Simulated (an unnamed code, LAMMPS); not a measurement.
# Which site? a vacancy of O in amorphous 42Ga2O3-58Al2O3 (mol %) (95 atoms)

Aim: make a vacancy of O at several sites of amorphous 42Ga2O3-58Al2O3 (mol %) (95 atoms), relax each, and compare their energies.

Program: the unnamed code. Level of theory: Kohn-Sham DFT, PBE, PAW (set soft_2), plane waves. Results are calculated unless marked as measured.

### 1. Set-up

The cell holds 95 atoms: 16 Ga, 22 Al and 57 O. Cell: a = 9.861 Å, b = 9.861 Å, c = 9.861 Å, α = 90.0°, β = 90.0°, γ = 90.0°. 95 atoms (16 Fe, 22 Al, 57 O) placed at random at 3.62 g/cm³, melted at 5000 K for 10 ps at fixed volume with the Morse and Coulomb pair potential with partial charges (Pedone, Malavasi, Menziani, Cormack and Segre, J. Phys. Chem. B 110, 11780 (2006)). Quenched from 5000 K to 300 K at 100 K/ps and fixed volume, held 10 ps at zero pressure, then minimised at fixed cell. Then Fe was replaced by Ga and the cell scaled by 1.006 (the potential has no terms for the new elements, so the cell is a start for a DFT relaxation).

Limits known from the start: The quench rate of 100 K/ps is many orders above laboratory rates, so the cell is likely richer in defects and strain than a real sample. The network of bonds at the start is that of the classical potential that made the cell, and needn't be the one that DFT or experiment would give. Only the Γ point is sampled, in a cell whose shortest periodic width is 10 Å.

### 2. Single point at the start

The forces at the start show how far the geometry lies from a minimum of this functional.

Input file input.yaml:

```yaml
crystal:
  lattice:
    - [9.86095, 0.0, 0.0]
    - [0.0, 9.86095, 0.0]
    - [0.0, 0.0, 9.86095]
  atoms:
    - { symbol: Ga, position: [0.79368, 0.41592, 0.65944] }
    - { symbol: Ga, position: [0.62177, 0.55777, 0.83701] }
    - { symbol: Ga, position: [0.02011, 0.4423, 0.96581] }
    - { symbol: Ga, position: [0.56867, 0.72635, 0.57529] }
    - { symbol: Ga, position: [0.33239, 0.57878, 0.06159] }
    - { symbol: Ga, position: [0.34091, 0.51108, 0.51143] }
    - { symbol: Ga, position: [0.13946, 0.75945, 0.42038] }
    - { symbol: Ga, position: [0.03093, 0.25335, 0.7184] }
    - { symbol: Ga, position: [0.51504, 0.32225, 0.05669] }
    - { symbol: Ga, position: [0.5157, 0.13989, 0.39933] }
    - { symbol: Ga, position: [0.63784, 0.90277, 0.861] }
    - { symbol: Ga, position: [0.95306, 0.3399, 0.42556] }
    - { symbol: Ga, position: [0.63597, 0.62545, 0.12112] }
    - { symbol: Ga, position: [0.85598, 0.63904, 0.37342] }
    - { symbol: Ga, position: [0.80041, 0.18192, 0.8947] }
    - { symbol: Ga, position: [0.61945, 0.04609, 0.1152] }
    - { symbol: Al, position: [0.06585, 0.58851, 0.66149] }
    - { symbol: Al, position: [0.11592, 0.14614, 0.99331] }
    - { symbol: Al, position: [0.84268, 0.79984, 0.62614] }
    - { symbol: Al, position: [0.62144, 0.42683, 0.41106] }
    - { symbol: Al, position: [0.18908, 0.02268, 0.255] }
    - { symbol: Al, position: [0.33079, 0.67783, 0.78878] }
    - { symbol: Al, position: [0.99944, 0.92883, 0.90943] }
    - { symbol: Al, position: [0.04672, 0.03041, 0.51933] }
    - { symbol: Al, position: [0.87708, 0.67393, 0.8945] }
    - { symbol: Al, position: [0.92179, 0.12263, 0.21561] }
    - { symbol: Al, position: [0.12587, 0.49023, 0.25719] }
    - { symbol: Al, position: [0.34527, 0.94165, 0.58611] }
    - { symbol: Al, position: [0.30934, 0.35356, 0.82679] }
    - { symbol: Al, position: [0.4129, 0.80595, 0.28886] }
    - { symbol: Al, position: [0.34059, 0.92115, 0.91694] }
    - { symbol: Al, position: [0.75686, 0.08526, 0.58335] }
    - { symbol: Al, position: [0.90239, 0.84968, 0.16479] }
    - { symbol: Al, position: [0.53501, 0.2329, 0.70955] }
    - { symbol: Al, position: [0.30647, 0.26621, 0.25126] }
    - { symbol: Al, position: [0.80578, 0.37886, 0.15225] }
    - { symbol: Al, position: [0.29097, 0.2267, 0.52691] }
    - { symbol: Al, position: [0.69599, 0.88868, 0.34543] }
    - { symbol: O, position: [0.17519, 0.90988, 0.53564] }
    - { symbol: O, position: [0.92693, 0.82747, 0.78102] }
    - { symbol: O, position: [0.54154, 0.50422, 0.99718] }
    - { symbol: O, position: [0.7524, 0.74015, 0.21861] }
    - { symbol: O, position: [0.72992, 0.75838, 0.46565] }
    - { symbol: O, position: [0.4197, 0.11306, 0.60743] }
    - { symbol: O, position: [0.38487, 0.33545, 0.4045] }
    - { symbol: O, position: [0.79513, 0.99308, 0.23505] }
    - { symbol: O, position: [0.32389, 0.35809, 0.6497] }
    - { symbol: O, position: [0.21571, 0.58825, 0.3723] }
    - { symbol: O, position: [0.30349, 0.51541, 0.86955] }
    - { symbol: O, position: [0.67887, 0.1255, 0.742] }
    - { symbol: O, position: [0.87716, 0.22293, 0.57586] }
    - { symbol: O, position: [0.75944, 0.00139, 0.97507] }
    - { symbol: O, position: [0.83616, 0.25583, 0.28983] }
    - { symbol: O, position: [0.13666, 0.53308, 0.09476] }
    - { symbol: O, position: [0.67832, 0.72722, 0.94335] }
    - { symbol: O, position: [0.1831, 0.98978, 0.91103] }
    - { symbol: O, position: [0.34784, 0.39078, 0.13827] }
    - { symbol: O, position: [0.98801, 0.789, 0.30531] }
    - { symbol: O, position: [0.14054, 0.3282, 0.33218] }
    - { symbol: O, position: [0.23152, 0.14718, 0.13357] }
    - { symbol: O, position: [0.65195, 0.02219, 0.45843] }
    - { symbol: O, position: [0.9515, 0.49797, 0.28362] }
    - { symbol: O, position: [0.54287, 0.91674, 0.24855] }
    - { symbol: O, position: [0.02592, 0.57907, 0.82824] }
    - { symbol: O, position: [0.88531, 0.34446, 0.81596] }
    - { symbol: O, position: [0.04091, 0.07324, 0.34702] }
    - { symbol: O, position: [0.42732, 0.82424, 0.47255] }
    - { symbol: O, position: [0.78678, 0.476, 0.47991] }
    - { symbol: O, position: [0.97214, 0.27023, 0.07475] }
    - { symbol: O, position: [0.62112, 0.38736, 0.74474] }
    - { symbol: O, position: [0.44053, 0.25063, 0.87631] }
    - { symbol: O, position: [0.3129, 0.10081, 0.37657] }
    - { symbol: O, position: [0.78291, 0.60658, 0.73067] }
    - { symbol: O, position: [0.37216, 0.87548, 0.74303] }
    - { symbol: O, position: [0.82972, 0.51524, 0.02344] }
    - { symbol: O, position: [0.03961, 0.42599, 0.59558] }
    - { symbol: O, position: [0.9505, 0.77994, 0.01742] }
    - { symbol: O, position: [0.14105, 0.16331, 0.59207] }
    [... 11 atom lines left out ...]
    - { symbol: O, position: [0.32942, 0.75083, 0.95937] }
    - { symbol: O, position: [0.61294, 0.27597, 0.50823] }
    - { symbol: O, position: [0.0109, 0.01419, 0.09837] }
    - { symbol: O, position: [0.23442, 0.63942, 0.63692] }
    - { symbol: O, position: [0.51372, 0.18773, 0.2101] }
    - { symbol: O, position: [0.67115, 0.85656, 0.68698] }
kpoints:
  mp_grid: { grid: [1, 1, 1] }
hamiltonian:
  xc: pbe
scf:
  occupations: { method: fixed }
output:
  forces: true
```

Started as:

```sh
dft run input.yaml --threads 4 --pin off --max-ram 8192MiB --backend cpu --events-out ev --progress --plain --runs-dir out
```

Numbers of over 12 decimals in the logs are rounded to 6 here.

Log:

```text
Engine: dft, x86_64-unknown-linux-gnu
Pseudopotentials: kind: paw
Pseudopotential: Ga, paw, valence charge 13, recommended cutoff 420 eV (normal), Ga.paw
Pseudopotential: Al, paw, valence charge 3, recommended cutoff 420 eV (normal), Al.paw
Pseudopotential: O, paw, valence charge 6, recommended cutoff 420 eV (normal), O.paw
[... 5 lines on functional and potentials left out ...]
Crystal: 95 atoms, lattice volume = 958.862 Å³
Basis set: ecut = 420 eV, 18805 PW (Γ), exchange–correlation on 144×144×144 points (8 copies of the dense FFT grid, shifted against one another)
Bands: 403, of which v1, the nominal top of the filled ones, is band 308 counted from 1 (307 counted from 0)
Symmetry: 1 space group operations
Space group: P1 (ITA 1), of the structure as read, at distance tolerance 9.9e-5 Å
k-points: 1
[... 7 lines on functional and potentials left out ...]
Initial density: superposition of atomic densities (neutral atoms: chi_scale 0, normalization atom), corrected by the library's trained network
Initial wavefunctions: pseudopotential atomic-orbital guess
Functional: x = pbe(κ = 0.804, μ = 0.219515), c = pbe(β = 0.066725)
SCF iter   1: F=—  HF=-104775.892373 eV  |F-HF|=—  |Δ(HF+E_count)|=         —  Δρ=2.62e-3  dr2=7.00e-2  ethr=1.77e-3  ⟨swp⟩=5.0  Hψ=1278  notcnv=0  defer=92
preconditioner: auto → Resta (q_TF=auto, 2.534 Å⁻¹)  ε∞=4.0  [insulator: Δε(μ)=2.688 eV  Ē_g=17.199 eV  n_scr=250 (ndim 8)  ℏωp=29.8 eV  f_vac=0.026  ε∞_Penn≈4.0]
SCF iter   2: F=—  HF=-104775.886913 eV  |F-HF|=—  |Δ(HF+E_count)|=   5.46e-3  Δρ=1.39e-3  dr2=1.55e-2  ethr=1.14e-5  ⟨swp⟩=2.0  Hψ=721  notcnv=0  defer=93
SCF iter   3: F=—  HF=-104775.889535 eV  |F-HF|=—  |Δ(HF+E_count)|=   2.62e-3  Δρ=5.76e-4  dr2=4.17e-3  ethr=2.52e-6  ⟨swp⟩=2.0  Hψ=490  notcnv=0  defer=93
SCF iter   4: F=—  HF=-104775.889736 eV  |F-HF|=—  |Δ(HF+E_count)|=   2.01e-4  Δρ=1.78e-4  dr2=2.89e-4  ethr=6.76e-7  ⟨swp⟩=2.0  Hψ=490  notcnv=0  defer=93
SCF iter   5: F=—  HF=-104775.889774 eV  |F-HF|=—  |Δ(HF+E_count)|=   3.86e-5  Δρ=1.05e-4  dr2=8.81e-5  ethr=4.69e-8  ⟨swp⟩=2.0  Hψ=614  notcnv=0  defer=89
SCF iter   6: F=—  HF=-104775.891124 eV  |F-HF|=—  |Δ(HF+E_count)|=   1.35e-3  Δρ=2.70e-5  dr2=6.89e-6  ethr=1.43e-8  ⟨swp⟩=2.0  Hψ=613  notcnv=0  defer=86
SCF iter   7: F=—  HF=-104775.891128 eV  |F-HF|=—  |Δ(HF+E_count)|=   3.67e-6  Δρ=1.36e-5  dr2=1.78e-6  ethr=1.12e-9  ⟨swp⟩=2.0  Hψ=617  notcnv=0  defer=86
SCF iter   8: F=—  HF=-104775.891129 eV  |F-HF|=—  |Δ(HF+E_count)|=   7.98e-7  Δρ=5.44e-6  dr2=3.10e-7  ethr=2.88e-10  ⟨swp⟩=2.0  Hψ=615  notcnv=0  defer=86
SCF iter   9: F=-104775.891129 eV  HF=-104775.891129 eV  |F-HF|=6.34e-9  |Δ(HF+E_count)|=   1.94e-7  Δρ=2.42e-6  dr2=5.75e-8  ethr=1.62e-11  ⟨swp⟩=4.0  Hψ=1186  notcnv=0
SCF 1 converged in 9 iterations: F = -104775.891129 eV  dr2 = 5.75e-8
  greatest PAW one-centre occupation: 0.998 electrons in one spin orbital (limit 2), on the Ga atom at site 14 (counted from 0), in its partial waves of l = 2
SCF converged after 9 iterations
Free energy (F): -104775.891129 eV
Harris-Foulkes:  -104775.891129 eV  (|F-HF|=6.34e-9)
Internal energy: -104775.891129 eV  (E = F + TS)
E sigma→0 (E₀):  -104775.891129 eV
Fermi energy:    7.345908 eV
--- Per-component energies (eV) ---
  E_band       = -659.056161
  E_kinetic    = 12568.846692
  E_local      = -57789.526096  (includes V_loc(G=0)·N_el)
  E_nonlocal   = 9892.182092
  E_hartree    = 25324.908658
  E_xc         = -6209.269496
  E_vxc        = -6972.407164  (∫ρ·V_xc dr)
  E_paw        = -51309.699254  (= ΣΔE_a)
  E_vpaw       = -9008.104778  (= ΣTr[D̂ρ^β])
  E_aug_tail   = 0.140839  (compensation charges beyond the density's cutoff)
  E_ewald      = -37253.474565
  E_smearing   = -0.000000  (= −TS)
  E_closure    = -0.000000  (closes the sum)
  Σ components = -104775.891129   (vs F -104775.891129, Δ=0.00e0)
--- Forces (eV/Å), atoms counted from 1 ---
  atom   1  Ga    -0.09787682     0.36547190     0.88315166
  atom   2  Ga    -0.06441158     0.30817554    -0.81883101
  atom   3  Ga    -0.41736945    -0.06645959     0.10745034
  atom   4  Ga    -0.85698852    -0.37118845     0.38750295
  atom   5  Ga    -0.12045870    -0.13433008    -0.58789334
  atom   6  Ga    -0.00148458    -0.29859215     0.05408670
  atom   7  Ga    -0.56529874     0.04099335    -0.53873988
  atom   8  Ga    -0.64379674     0.52034960    -0.20408595
  atom   9  Ga    -0.16637759     0.14137654    -0.52402266
  atom  10  Ga     0.44589837     0.46616150     0.36296124
  atom  11  Ga     0.00258965    -0.20660198     1.01037797
  atom  12  Ga     0.04057881     0.55669212    -0.12645419
  atom  13  Ga    -0.42410493     0.01068765     0.02867106
  atom  14  Ga     0.95545644    -0.19090355    -0.26844843
[...]
atom  94  O      0.24523116    -0.40443148    -0.43159440
  atom  95  O     -0.04011180     0.14330662    -0.91874037
  max |Σ_I F_I| component: 3.17e-5 eV/Å
```

Elapsed: 8.3 s, on 4 threads of Intel Xeon Platinum 8559C (Emerald Rapids), shared host; peak memory 1.4 GiB.

Reading the cycles: dr2 is the Hartree energy of the density residual (eV), the measure of convergence; HF is the Harris–Foulkes estimate of the energy, which meets the free energy F at convergence.

The r.m.s. force at the start is 0.60 eV/Å.

### 3. Relaxation

The atoms are relaxed in the fixed cell, aiming at the force tolerance of the input.

Input file input.yaml:

```yaml
crystal:
  lattice:
    - [9.86095, 0.0, 0.0]
    - [0.0, 9.86095, 0.0]
    - [0.0, 0.0, 9.86095]
  atoms:
    [... the 95 atom lines of step 2 ...]
kpoints:
  mp_grid: { grid: [1, 1, 1] }
hamiltonian:
  xc: pbe
scf:
  occupations: { method: fixed }
output:
  forces: true
relax:
  f_tol: 0.05
  max_steps: 120
```

Log:

```text
[...]
Crystal: 95 atoms, lattice volume = 958.862 Å³
Basis set: ecut = 420 eV, 18805 PW (Γ), exchange–correlation on 144×144×144 points (8 copies of the dense FFT grid, shifted against one another)
Bands: 403, of which v1, the nominal top of the filled ones, is band 308 counted from 1 (307 counted from 0)
Symmetry: 1 space group operations
[...]
k-points: 1
[...]
SCF iter   1: F=—  HF=-104775.892373 eV  |F-HF|=—  |Δ(HF+E_count)|=         —  Δρ=2.62e-3  dr2=7.00e-2  ethr=1.77e-3  ⟨swp⟩=5.0  Hψ=1278  notcnv=0  defer=92
[...]
SCF iter   6: F=-104775.891126 eV  HF=-104775.891124 eV  |F-HF|=1.87e-6  |Δ(HF+E_count)|=   1.30e-5  Δρ=2.67e-5  dr2=6.85e-6  ethr=1.01e-8  ⟨swp⟩=4.0  Hψ=1090  notcnv=0
SCF 1 converged in 6 iterations: F = -104775.891126 eV  dr2 = 6.85e-6
[...]
relax step   1: F+E_penalty+E_count = -104775.89112637 eV  Δ(F+E_penalty+E_count) = +0.000e0 eV  max|allowed force component| = 2.168e0 eV/Å  Δτ_max = 0.0000 Å  (6 SCF iters, dr2 threshold 6.25e-5 eV, accepted)
[...]
relax step   2: F+E_penalty+E_count = -104777.37129939 eV  Δ(F+E_penalty+E_count) = -1.480e0 eV  max|allowed force component| = 9.808e-1 eV/Å  Δτ_max = 0.0656 Å  (6 SCF iters, dr2 threshold 1.00e-4 eV, accepted)
[...]
relax step   3: F+E_penalty+E_count = -104778.25371483 eV  Δ(F+E_penalty+E_count) = -8.824e-1 eV  max|allowed force component| = 3.455e-1 eV/Å  Δτ_max = 0.1163 Å  (7 SCF iters, dr2 threshold 6.01e-5 eV, accepted)
relax step   4: F+E_penalty+E_count = -104778.63847455 eV  Δ(F+E_penalty+E_count) = -3.848e-1 eV  max|allowed force component| = 2.610e-1 eV/Å  Δτ_max = 0.2000 Å  (8 SCF iters, dr2 threshold 1.48e-5 eV, accepted)
relax step   5: F+E_penalty+E_count = -104778.71018858 eV  Δ(F+E_penalty+E_count) = -7.171e-2 eV  max|allowed force component| = 5.360e-1 eV/Å  Δτ_max = 0.2000 Å  (8 SCF iters, dr2 threshold 8.46e-6 eV, accepted)
relax step   6: F+E_penalty+E_count = -104778.77891545 eV  Δ(F+E_penalty+E_count) = -6.873e-2 eV  max|allowed force component| = 3.448e-1 eV/Å  Δτ_max = 0.0449 Å  (6 SCF iters, dr2 threshold 1.00e-4 eV, accepted)
relax step   7: F+E_penalty+E_count = -104778.94445547 eV  Δ(F+E_penalty+E_count) = -1.655e-1 eV  max|allowed force component| = 2.476e-1 eV/Å  Δτ_max = 0.2000 Å  (6 SCF iters, dr2 threshold 4.92e-5 eV, accepted)
relax step   8: F+E_penalty+E_count = -104778.98186223 eV  Δ(F+E_penalty+E_count) = -3.741e-2 eV  max|allowed force component| = 9.865e-2 eV/Å  Δτ_max = 0.1172 Å  (6 SCF iters, dr2 threshold 2.54e-5 eV, accepted)
relax step   9: F+E_penalty+E_count = -104779.00910292 eV  Δ(F+E_penalty+E_count) = -2.724e-2 eV  max|allowed force component| = 2.261e-1 eV/Å  Δτ_max = 0.2000 Å  (9 SCF iters, accepted)
relax step  10: F+E_penalty+E_count = -104778.92873067 eV  Δ(F+E_penalty+E_count) = +8.037e-2 eV  max|allowed force component| = 1.347e0 eV/Å  Δτ_max = 0.1955 Å  (7 SCF iters, dr2 threshold 8.12e-6 eV, rejected (line search))
relax step  11: F+E_penalty+E_count = -104779.06350894 eV  Δ(F+E_penalty+E_count) = -5.441e-2 eV  max|allowed force component| = 1.047e-1 eV/Å  Δτ_max = 0.0978 Å  (9 SCF iters, accepted)
relax step  12: F+E_penalty+E_count = -104779.06524834 eV  Δ(F+E_penalty+E_count) = -1.739e-3 eV  max|allowed force component| = 2.749e-1 eV/Å  Δτ_max = 0.0437 Å  (8 SCF iters, accepted)
relax step  13: F+E_penalty+E_count = -104779.07671961 eV  Δ(F+E_penalty+E_count) = -1.147e-2 eV  max|allowed force component| = 8.011e-2 eV/Å  Δτ_max = 0.0474 Å  (6 SCF iters, dr2 threshold 1.62e-5 eV, accepted)
[...]
relax step  14: F+E_penalty+E_count = -104779.07993426 eV  Δ(F+E_penalty+E_count) = -3.215e-3 eV  max|allowed force component| = 2.929e-2 eV/Å  Δτ_max = 0.0211 Å  (8 SCF iters, accepted)
SCF converged after 8 iterations
Free energy (F): -104779.079934 eV
[...]
Internal energy: -104779.079934 eV  (E = F + TS)
E sigma→0 (E₀):  -104779.079934 eV
Fermi energy:    7.098262 eV
[...]
--- Forces (eV/Å), atoms counted from 1 ---
  atom   1  Ga     0.02051911    -0.02076778    -0.02928505
  atom   2  Ga    -0.00190296    -0.00318631    -0.00372869
  atom   3  Ga     0.02353949     0.00479590     0.01821779
  atom   4  Ga    -0.02159800     0.01214623    -0.00017469
  atom   5  Ga    -0.00855101     0.00953989     0.00458679
  atom   6  Ga    -0.01381341     0.00962651    -0.02272304
  atom   7  Ga     0.01671442     0.01260205     0.00550098
  atom   8  Ga     0.00409403    -0.01126319    -0.00761152
  atom   9  Ga    -0.01166916     0.00519175     0.00593189
  atom  10  Ga    -0.01218909    -0.00997274    -0.00030661
  atom  11  Ga    -0.00865253     0.00190844     0.00196785
  atom  12  Ga    -0.01468001    -0.00195815     0.02598058
  atom  13  Ga    -0.00957995    -0.00638507     0.00574185
  atom  14  Ga     0.02268263     0.00710460    -0.00088359
[...]
atom  94  O      0.01528994    -0.00125464    -0.01013622
  atom  95  O      0.00111715     0.00122242     0.00525606
  max |Σ_I F_I| component: 4.99e-5 eV/Å
--- Relaxed structure (14 steps of the walk, 13 accepted, 0 SCFs on fresh bases) ---
  F+E_penalty+E_count = -104779.07993426 eV   max|allowed force component| = 2.929e-2 eV/Å
  atoms:
    - { symbol: Ga, position: [0.788884, 0.434521, 0.673401] }
    - { symbol: Ga, position: [0.612647, 0.570546, 0.831129] }
    - { symbol: Ga, position: [0.034892, 0.444084, 0.981247] }
    - { symbol: Ga, position: [0.559372, 0.736778, 0.572719] }
[...]
- { symbol: O, position: [0.663575, 0.856224, 0.689758] }
```

It took 74 s on 4 threads; peak memory 1.4 GiB; 4.4 min of CPU time.

The relaxation converged after 14 steps, 3.19 eV below its start, with a largest force component of 0.029 eV/Å.

[end of part 1 of 3]

[Logs are printed without paths, hosts, clocks, repeated set-up lines and the standing remarks that a program may print on its own settings, such as how far it seeks lower states.]

[Hosts, paths, dates, database ids (printed as entryN), source tags and the programs' standing remarks are cut or masked in the printed files.]
